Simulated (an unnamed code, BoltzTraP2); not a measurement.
# How the level of theory moves the band edges of BP

Aim: how much do the gap and the masses of BP depend on the level of theory, and what does each level cost?

Method: DFT LDA, scalar-relativistic, plane waves, PAW, in the first sound run; inputs show where later runs differ, in the unnamed code.

### Step 1. Starting point

Symmetry: F-43m, No. 216, cubic system. Conventional cell: a = 4.538 Å, b = 4.538 Å, c = 4.538 Å, α = 90.00°, β = 90.00°, γ = 90.00°. Nearest to B lie 4 P at 1.97 Å. P has 4 B at 1.97 Å nearest. Farther neighbours are not listed.

### Step 2. Run at the given cell

The cell keeps its given size, so that the results do not carry the functional's error in volume. Symmetry or small forces leave the ions in place.

input.yaml reads:

```yaml
crystal:
  lattice:
    - [0.0, 2.269, 2.269]
    - [2.269, 0.0, 2.269]
    - [2.269, 2.269, 0.0]
  atoms:
    - { symbol: B, position: [0.0, 0.0, 0.0] }
    - { symbol: P, position: [0.75, 0.75, 0.75] }
kpoints:
  mp_grid: { grid: [10, 10, 10] }
hamiltonian:
  xc: lda
scf:
  occupations: { method: gaussian, width: 0.02 }
output:
  forces: true
  stress: true
  eigenvalues: true
  populations: true
```

On the command line:

```console
$ dft run input.yaml --threads 4 --pin off --max-ram 9216MiB --backend cpu --events-out ev --progress --plain --runs-dir out
```

Numbers of over 12 decimals in the logs are rounded to 6 here.

Output:

```text
Engine: dft, aarch64-unknown-linux-gnu
Pseudopotentials: kind: paw
Pseudopotential: B, paw, valence charge 3, recommended cutoff 420 eV (normal), B.paw
Pseudopotential: P, paw, valence charge 5, recommended cutoff 420 eV (normal), P.paw
Functional definition: SPW92
  exchange = slater_x
  correlation = pw_c
Crystal: 2 atoms, lattice volume = 23.363 Å³
Basis set: ecut = 420 eV, 459 PW (Γ)
[...]
k-point 1: bands = ["-6.1602", "7.7645", "8.7624", "8.7624", "12.8361", "12.8361", "12.8540", "16.9163"]
  k-point 2: bands = ["-5.6275", "5.4335", "8.2064", "8.2064", "13.0503", "13.5479", "13.5479", "18.0341"]
  k-point 46: bands = ["-1.2641", "1.0461", "3.5165", "3.6783", "13.5905", "14.3669", "17.2449", "17.6257"]
--- Löwdin populations: 2 sites ---
  site symbol       q [e]
     0      B      3.6820
     1      P      4.2570
  spilling = 0.007613 (of n_electrons = 8.000000)
[key lines of the parts left out:]
SCF converged after 6 iterations
Free energy (F): -876.625534 eV
Fermi energy:    9.648945 eV
P = ⅓ Tr σ = -5.2263 GPa (-52.263 kbar)
```

It took 0.95 s on 4 threads of Arm Neoverse V2, shared host; peak memory 0.27 GiB.

Numbers from this step:

| Quantity | Value |
| --- | --- |
| free energy | -876.6255 eV |
| pressure | -5.226 GPa |
| energy per atom | -438.3128 eV |
| volume per atom | 11.68 Å³ |
| VBM k | 0, 0, 0 |
| CBM k | 0, 0.4, 0.4 |
| gap on the ground-state mesh | 1.187 eV |
| direct gap on the ground-state mesh | 3.376 eV |

At this level the gap is 1.19 eV on the k-mesh of the self-consistent run, which can miss the band edges.

### Step 3. Effective masses

The curvature is taken from levels at small steps around each extremum, in 13 directions and at two step lengths.

input.yaml, the sections that differ from step 2:

```yaml
scf:
  occupations: { method: gaussian, width: 0.01 }
  n_extra_bands: 8
output:
  eigenvalues: true
  eigenstates:
    kpoints:
      - [0.0, 0.41258618, 0.41258618]
      - [0.0, 0.415475161, 0.415475161]
      - [0.002888981, 0.41258618, 0.415475161]
      - [0.002888981, 0.415475161, 0.41258618]
      - [0.002042818, 0.414628998, 0.416671816]
      - [-0.002042818, 0.414628998, 0.41258618]
      - [0.002042818, 0.416671816, 0.414628998]
      - [-0.002042818, 0.41258618, 0.414628998]
      [... 98 more points cut here ...]
checkpoint:
  read: start.run
  write: ck
  compress: false
  write_wavefunctions: false
  write_every: 100000
# crystal, kpoints, hamiltonian: as in step 2
```

Output:

```text
[...]
Crystal: 2 atoms, lattice volume = 23.363 Å³
Basis set: ecut = 420 eV, 459 PW (Γ)
Bands: 12, of which v1, the nominal top of the filled ones, is band 4 counted from 1 (3 counted from 0)
Symmetry: 24 space group operations
[...]
k-points: 47 of 1000 (time reversal used)
[...]
Fermi energy:    9.649030 eV
[...]
--- Band table (eV; the first three rows and the last of 47) ---
  k-point 0: bands = [-6.3400, 9.0554, 9.0554, 9.0554, 12.4317, 12.4317, 12.4317, 16.4057, ... 4 higher]
  k-point 1: bands = [-6.1602, 7.7645, 8.7624, 8.7624, 12.8361, 12.8361, 12.8540, 16.9163, ... 4 higher]
  k-point 2: bands = [-5.6275, 5.4335, 8.2064, 8.2064, 13.0503, 13.5479, 13.5479, 18.0341, ... 4 higher]
  k-point 46: bands = [-1.2641, 1.0461, 3.5165, 3.6783, 13.5905, 14.3669, 17.2449, 17.6257, ... 4 higher]
[key lines of the parts left out:]
SCF converged after 3 iterations
Free energy (F): -876.625534 eV
```

It took 0.91 s on 4 threads; peak memory 0.27 GiB; 3.1 s of CPU time.

Numbers from this step:

- gap: 1.183 eV
- least direct gap at the extrema: 3.376 eV

Principal masses from central differences at 0.008 and 0.03 1/Å; none where several bands meet, where no mass tensor could be fitted or where the gap at the point is too small for a parabola. Band extrema:

```
      band     point  k1      k2      k3  valleys in the zone  degeneracy  E - E_VBM (eV)  direct gap there (eV)  m1 (m_e)  m2 (m_e)  m3 (m_e)  DOS mass of one valley (m_e)  conductivity mass (m_e)  non-parabolicity (1/eV)
conduction  Γ-X 0.83   0  0.4126  0.4126                    6           1           1.183                  5.115     0.225     0.225      1.23                         0.396                    0.309                        -
   valence         Γ   0       0       0                    1           3               0                  3.376         -         -         -                             -                        -                        -
```

The refined gap is 1.183 eV, 4 meV under the value on the ground-state mesh, which misses an extremum. The valence top is threefold here, which spin–orbit coupling would split.

### Step 4. Self-consistent run, PBE

This step: DFT PBE, scalar-relativistic, plane waves, PAW (unnamed code).

input.yaml, the sections that differ from step 3:

```yaml
hamiltonian:
  xc: pbe
scf:
  occupations: { method: gaussian, width: 0.01 }
output:
  forces: true
  stress: true
  eigenvalues: true
  populations: true
# crystal, kpoints: as in step 3
# checkpoint: removed
```

Output:

```text
[...]
Crystal: 2 atoms, lattice volume = 23.363 Å³
Basis set: ecut = 420 eV, 459 PW (Γ), exchange–correlation on 48×48×48 points (8 copies of the dense FFT grid, shifted against one another)
Bands: 8, of which v1, the nominal top of the filled ones, is band 4 counted from 1 (3 counted from 0)
Symmetry: 24 space group operations
[...]
k-points: 47 of 1000 (time reversal used)
[...]
--- Stress (GPa, compression-positive) ---
        1.132198       0.000000      -0.000000
        0.000000       1.132198       0.000000
       -0.000000       0.000000       1.132198
  P = ⅓ Tr σ = 1.1322 GPa (11.322 kbar)
--- Band table (eV; the first three rows and the last of 47) ---
[...]
--- Löwdin populations: 2 sites ---
  site symbol       q [e]
     0      B      3.6871
     1      P      4.2506
  spilling = 0.007791 (of n_electrons = 8.000000)
[key lines of the parts left out:]
SCF converged after 6 iterations
Free energy (F): -912.446453 eV
Fermi energy:    9.885992 eV
```

Wall time 0.48 s (4 threads); peak memory 0.28 GiB; 1.5 s of CPU time.

Numbers from this step:

```
free energy                         : -912.4465 eV
pressure                            : 1.132 GPa
energy per atom                     : -456.2232 eV
gap on the ground-state mesh        : 1.243 eV
direct gap on the ground-state mesh : 3.404 eV
```

Against step 2 (now PBE and smearing width 0.01 eV), the gap on the ground-state mesh goes from 1.19 to 1.24 eV.

### Step 5. Curvature at the band edges, PBE

input.yaml, the sections that differ from step 4:

```yaml
scf:
  occupations: { method: gaussian, width: 0.01 }
  n_extra_bands: 8
output:
  eigenvalues: true
  eigenstates:
    kpoints:
      - [0.0, 0.413866772, 0.413866772]
      - [0.0, 0.416755753, 0.416755753]
      - [0.002888981, 0.413866772, 0.416755753]
      - [0.002888981, 0.416755753, 0.413866772]
      - [0.002042818, 0.41590959, 0.417952408]
      - [-0.002042818, 0.41590959, 0.413866772]
      - [0.002042818, 0.417952408, 0.41590959]
      - [-0.002042818, 0.413866772, 0.41590959]
      [... 98 more points cut here ...]
checkpoint:
  read: start.run
  write: ck
  compress: false
  write_wavefunctions: false
  write_every: 100000
# crystal, kpoints, hamiltonian: as in step 4
```

Output:

```text
Warning: checkpoint.read: basis.xc_grid differs: saved 2, current 1 (points along each axis for each point of the dense box; where the key is left out runs that use forces, runs that use the stress, dielectric runs by a finite field, finite-displacement phonons, runs of phonons.displacement_patterns under a GGA or a meta-GGA, phonons by method: dfpt, dielectric runs by the response, runs on support functions, runs on [...]
[...]
Fermi energy:    9.885965 eV
[...]
--- Band table (eV; the first three rows and the last of 47) ---
  k-point 0: bands = [-6.1924, 9.2643, 9.2643, 9.2643, 12.6683, 12.6683, 12.6683, 16.6359, ... 4 higher]
  k-point 1: bands = [-6.0124, 7.9644, 8.9702, 8.9702, 13.0750, 13.0750, 13.1015, 17.1574, ... 4 higher]
  k-point 2: bands = [-5.4791, 5.6238, 8.4118, 8.4118, 13.2960, 13.7919, 13.7919, 18.3300, ... 4 higher]
  k-point 46: bands = [-1.0939, 1.1394, 3.7381, 3.9076, 13.8668, 14.6721, 17.4894, 17.9350, ... 4 higher]
[key lines of the parts left out:]
SCF converged after 3 iterations
Free energy (F): -912.446450 eV
```

It took 0.94 s on 4 threads; peak memory 0.26 GiB.

This step gave:

* free energy: -912.4464 eV
* gap: 1.239 eV
* least direct gap at the extrema: 3.404 eV

Principal masses from central differences at 0.008 and 0.03 1/Å; none where several bands meet, where no mass tensor could be fitted or where the gap at the point is too small for a parabola. Band extrema:

```
      band     point  k1      k2      k3  valleys in the zone  degeneracy  E - E_VBM (eV)  direct gap there (eV)  m1 (m_e)  m2 (m_e)  m3 (m_e)  DOS mass of one valley (m_e)  conductivity mass (m_e)  non-parabolicity (1/eV)
conduction  Γ-X 0.83   0  0.4139  0.4139                    6           1           1.239                  5.184     0.226     0.226      1.29                         0.404                    0.312                        -
   valence         Γ   0       0       0                    1           3               0                  3.404         -         -         -                             -                        -                        -
```

The gap goes from 1.18 eV at the first level to 1.24 eV.

### Step 6. Ground state, PBEsol

The same cell under PBEsol, so that only the level of theory changes.

This step: DFT PBEsol, scalar-relativistic, plane waves, PAW (unnamed code).

input.yaml, the sections that differ from step 5:

```yaml
hamiltonian:
  xc: pbesol
scf:
  occupations: { method: gaussian, width: 0.01 }
output:
  forces: true
  stress: true
  eigenvalues: true
  populations: true
# crystal, kpoints: as in step 5
# checkpoint: removed
```

Output:

```text
[...]
Crystal: 2 atoms, lattice volume = 23.363 Å³
Basis set: ecut = 420 eV, 459 PW (Γ), exchange–correlation on 48×48×48 points (8 copies of the dense FFT grid, shifted against one another)
Bands: 8, of which v1, the nominal top of the filled ones, is band 4 counted from 1 (3 counted from 0)
Symmetry: 24 space group operations
[...]
k-points: 47 of 1000 (time reversal used)
[...]
--- Stress (GPa, compression-positive) ---
       -1.958932       0.000000      -0.000000
        0.000000      -1.958932       0.000000
       -0.000000       0.000000      -1.958932
  P = ⅓ Tr σ = -1.9589 GPa (-19.589 kbar)
--- Band table (eV; the first three rows and the last of 47) ---
[...]
--- Löwdin populations: 2 sites ---
  site symbol       q [e]
     0      B      3.6840
     1      P      4.2555
  spilling = 0.007562 (of n_electrons = 8.000000)
[key lines of the parts left out:]
SCF converged after 6 iterations
Free energy (F): -893.587405 eV
Fermi energy:    9.791029 eV
```

Elapsed: 0.51 s, on 4 threads; peak memory 0.27 GiB; 1.5 s of CPU time.

This step gave:

```yaml
free_energy: -893.5874 eV
pressure: -1.959 GPa
energy_per_atom: -446.7937 eV
gap_on_the_ground_state_mesh: 1.135 eV
direct_gap_on_the_ground_state_mesh: 3.362 eV
```

Against step 4 (now PBEsol), the gap on the ground-state mesh goes from 1.24 to 1.13 eV and the direct gap on the ground-state mesh goes from 3.40 eV to 3.36 eV.

### Step 7. Curvature at the band edges, PBEsol

input.yaml, the sections that differ from step 6:

```yaml
scf:
  occupations: { method: gaussian, width: 0.01 }
  n_extra_bands: 8
output:
  eigenvalues: true
  eigenstates:
    kpoints:
      - [0.0, 0.415399943, 0.415399943]
      - [0.0, 0.418288923, 0.418288923]
      - [0.002888981, 0.415399943, 0.418288923]
      - [0.002888981, 0.418288923, 0.415399943]
      - [0.002042818, 0.41744276, 0.419485578]
      - [-0.002042818, 0.41744276, 0.415399943]
      - [0.002042818, 0.419485578, 0.41744276]
      - [-0.002042818, 0.415399943, 0.41744276]
      [... 98 more points cut here ...]
checkpoint:
  read: start.run
  write: ck
  compress: false
  write_wavefunctions: false
  write_every: 100000
# crystal, kpoints, hamiltonian: as in step 6
```

Output:

```text
[...]
Crystal: 2 atoms, lattice volume = 23.363 Å³
Basis set: ecut = 420 eV, 459 PW (Γ)
Bands: 12, of which v1, the nominal top of the filled ones, is band 4 counted from 1 (3 counted from 0)
Symmetry: 24 space group operations
[...]
k-points: 47 of 1000 (time reversal used)
[...]
Fermi energy:    9.791047 eV
[...]
--- Band table (eV; the first three rows and the last of 47) ---
  k-point 0: bands = [-6.2625, 9.2237, 9.2237, 9.2237, 12.5860, 12.5860, 12.5860, 16.5636, ... 4 higher]
  k-point 1: bands = [-6.0819, 7.9138, 8.9269, 8.9269, 12.9954, 12.9954, 13.0155, 17.0832, ... 4 higher]
  k-point 2: bands = [-5.5468, 5.5617, 8.3659, 8.3659, 13.2026, 13.7117, 13.7117, 18.2295, ... 4 higher]
  k-point 46: bands = [-1.1364, 1.1044, 3.6385, 3.8059, 13.7348, 14.5261, 17.4033, 17.8199, ... 4 higher]
[key lines of the parts left out:]
SCF converged after 3 iterations
Free energy (F): -893.587404 eV
```

Wall time 0.93 s (4 threads); peak memory 0.27 GiB; 3.1 s of CPU time.

This step gave:

```
gap                             : 1.129 eV
least direct gap at the extrema : 3.362 eV
```

Principal masses from central differences at 0.008 and 0.03 1/Å; none where several bands meet, where no mass tensor could be fitted or where the gap at the point is too small for a parabola. Band extrema:

```
      band     point  k1      k2      k3  valleys in the zone  degeneracy  E - E_VBM (eV)  direct gap there (eV)  m1 (m_e)  m2 (m_e)  m3 (m_e)  DOS mass of one valley (m_e)  conductivity mass (m_e)  non-parabolicity (1/eV)
conduction  Γ-X 0.83   0  0.4154  0.4154                    6           1           1.129                  5.104     0.223     0.223      1.26                         0.397                    0.307                        -
   valence         Γ   0       0       0                    1           3               0                  3.362         -         -         -                             -                        -                        -
```

The gap goes from 1.18 eV at the first level to 1.13 eV.

### Step 8. Ground state, r2SCAN

The same cell under r2SCAN, with the cutoff that its files recommend.

This step: DFT r2SCAN, scalar-relativistic, plane waves, PAW (unnamed code).

input.yaml, the sections that differ from step 7:

```yaml
hamiltonian:
  xc: r2scan
scf:
  occupations: { method: gaussian, width: 0.01 }
output:
  forces: true
  stress: true
  eigenvalues: true
  populations: true
# crystal, kpoints: as in step 7
# checkpoint: removed
```

Output:

```text
[...]
Crystal: 2 atoms, lattice volume = 23.363 Å³
Basis set: ecut = 500 eV, 609 PW (Γ), exchange–correlation on 96×96×96 points (64 copies of the dense FFT grid, shifted against one another)
Bands: 8, of which v1, the nominal top of the filled ones, is band 4 counted from 1 (3 counted from 0)
Symmetry: 24 space group operations
[...]
k-points: 47 of 1000 (time reversal used)
[...]
--- Stress (GPa, compression-positive) ---
       -0.164017      -0.000000      -0.000000
       -0.000000      -0.164017       0.000000
       -0.000000       0.000000      -0.164017
  P = ⅓ Tr σ = -0.1640 GPa (-1.640 kbar)
--- Band table (eV; the first three rows and the last of 47) ---
[...]
--- Löwdin populations: 2 sites ---
  site symbol       q [e]
     0      B      3.6869
     1      P      4.2469
  spilling = 0.008283 (of n_electrons = 8.000000)
[key lines of the parts left out:]
SCF converged after 6 iterations
Free energy (F): -916.687125 eV
Fermi energy:    9.942449 eV
```

The job ended after 0.86 s (4 threads; peak memory 0.34 GiB).

Numbers from this step:

```
free energy                         : -916.6871 eV
pressure                            : -0.1640 GPa
energy per atom                     : -458.3436 eV
gap on the ground-state mesh        : 1.416 eV
direct gap on the ground-state mesh : 3.600 eV
```

Against step 6 (now r2SCAN and cutoff 500 eV), the gap on the ground-state mesh goes from 1.13 to 1.42 eV, the pressure goes from -1.96 GPa to -0.164 GPa and the direct gap on the ground-state mesh goes from 3.36 eV to 3.60 eV. The first move goes the expected way: in the generalised Kohn-Sham scheme the meta-GGA's τ-dependent potential widens gaps.

### Step 9. Effective masses, r2SCAN

input.yaml, the sections that differ from step 8:

```yaml
scf:
  occupations: { method: gaussian, width: 0.01 }
  n_extra_bands: 8
output:
  eigenvalues: true
  eigenstates:
    kpoints:
      - [0.0, 0.414138436, 0.414138436]
      - [0.0, 0.417027417, 0.417027417]
      - [0.002888981, 0.414138436, 0.417027417]
      - [0.002888981, 0.417027417, 0.414138436]
      - [0.002042818, 0.416181254, 0.418224072]
      - [-0.002042818, 0.416181254, 0.414138436]
      - [0.002042818, 0.418224072, 0.416181254]
      - [-0.002042818, 0.414138436, 0.416181254]
      [... 98 more points cut here ...]
checkpoint:
  read: start.run
  write: ck
  compress: false
  write_wavefunctions: false
  write_every: 100000
# crystal, kpoints, hamiltonian: as in step 8
```

Output:

```text
[...]
Crystal: 2 atoms, lattice volume = 23.363 Å³
Basis set: ecut = 500 eV, 609 PW (Γ), exchange–correlation on 96×96×96 points (64 copies of the dense FFT grid, shifted against one another)
Bands: 12, of which v1, the nominal top of the filled ones, is band 4 counted from 1 (3 counted from 0)
Symmetry: 24 space group operations
[...]
k-points: 47 of 1000 (time reversal used)
[...]
Fermi energy:    9.942455 eV
[...]
--- Band table (eV; the first three rows and the last of 47) ---
  k-point 0: bands = [-7.0424, 9.2343, 9.2343, 9.2343, 12.8345, 12.8345, 12.8345, 17.2142, ... 4 higher]
  k-point 1: bands = [-6.8531, 7.8581, 8.9206, 8.9206, 13.2691, 13.2691, 13.3292, 17.7568, ... 4 higher]
  k-point 2: bands = [-6.2924, 5.3904, 8.3258, 8.3258, 13.5792, 14.0340, 14.0340, 19.0083, ... 4 higher]
  k-point 46: bands = [-1.6265, 0.5425, 3.4409, 3.6116, 14.1892, 15.0250, 17.9719, 18.4868, ... 4 higher]
[key lines of the parts left out:]
SCF converged after 2 iterations
Free energy (F): -916.687125 eV
```

Wall time 1.5 s (4 threads); peak memory 0.32 GiB.

This step gave:

```yaml
gap: 1.412 eV
least_direct_gap_at_the_extrema: 3.600 eV
```

Principal masses from central differences at 0.008 and 0.03 1/Å; none where several bands meet, where no mass tensor could be fitted or where the gap at the point is too small for a parabola. Band extrema:

```
      band     point  k1      k2      k3  valleys in the zone  degeneracy  E - E_VBM (eV)  direct gap there (eV)  m1 (m_e)  m2 (m_e)  m3 (m_e)  DOS mass of one valley (m_e)  conductivity mass (m_e)  non-parabolicity (1/eV)
conduction  Γ-X 0.83   0  0.4141  0.4141                    6           1           1.412                  5.591     0.219     0.219      1.29                         0.395                    0.302                        -
   valence         Γ   0       0       0                    1           3               0                    3.6         -         -         -                             -                        -                        -
```

The gap goes from 1.18 eV at the first level to 1.41 eV.

[end of part 1 of 2]

[Launcher and loader lines and one remark on files are left out of these logs.]

[Logs are printed without paths, hosts, clocks, repeated set-up lines and the standing remarks that a program may print on its own settings, such as how far it seeks lower states.]

[Hosts, paths, dates, database ids (printed as entryN), source tags and the programs' standing remarks are cut or masked in the printed files.]
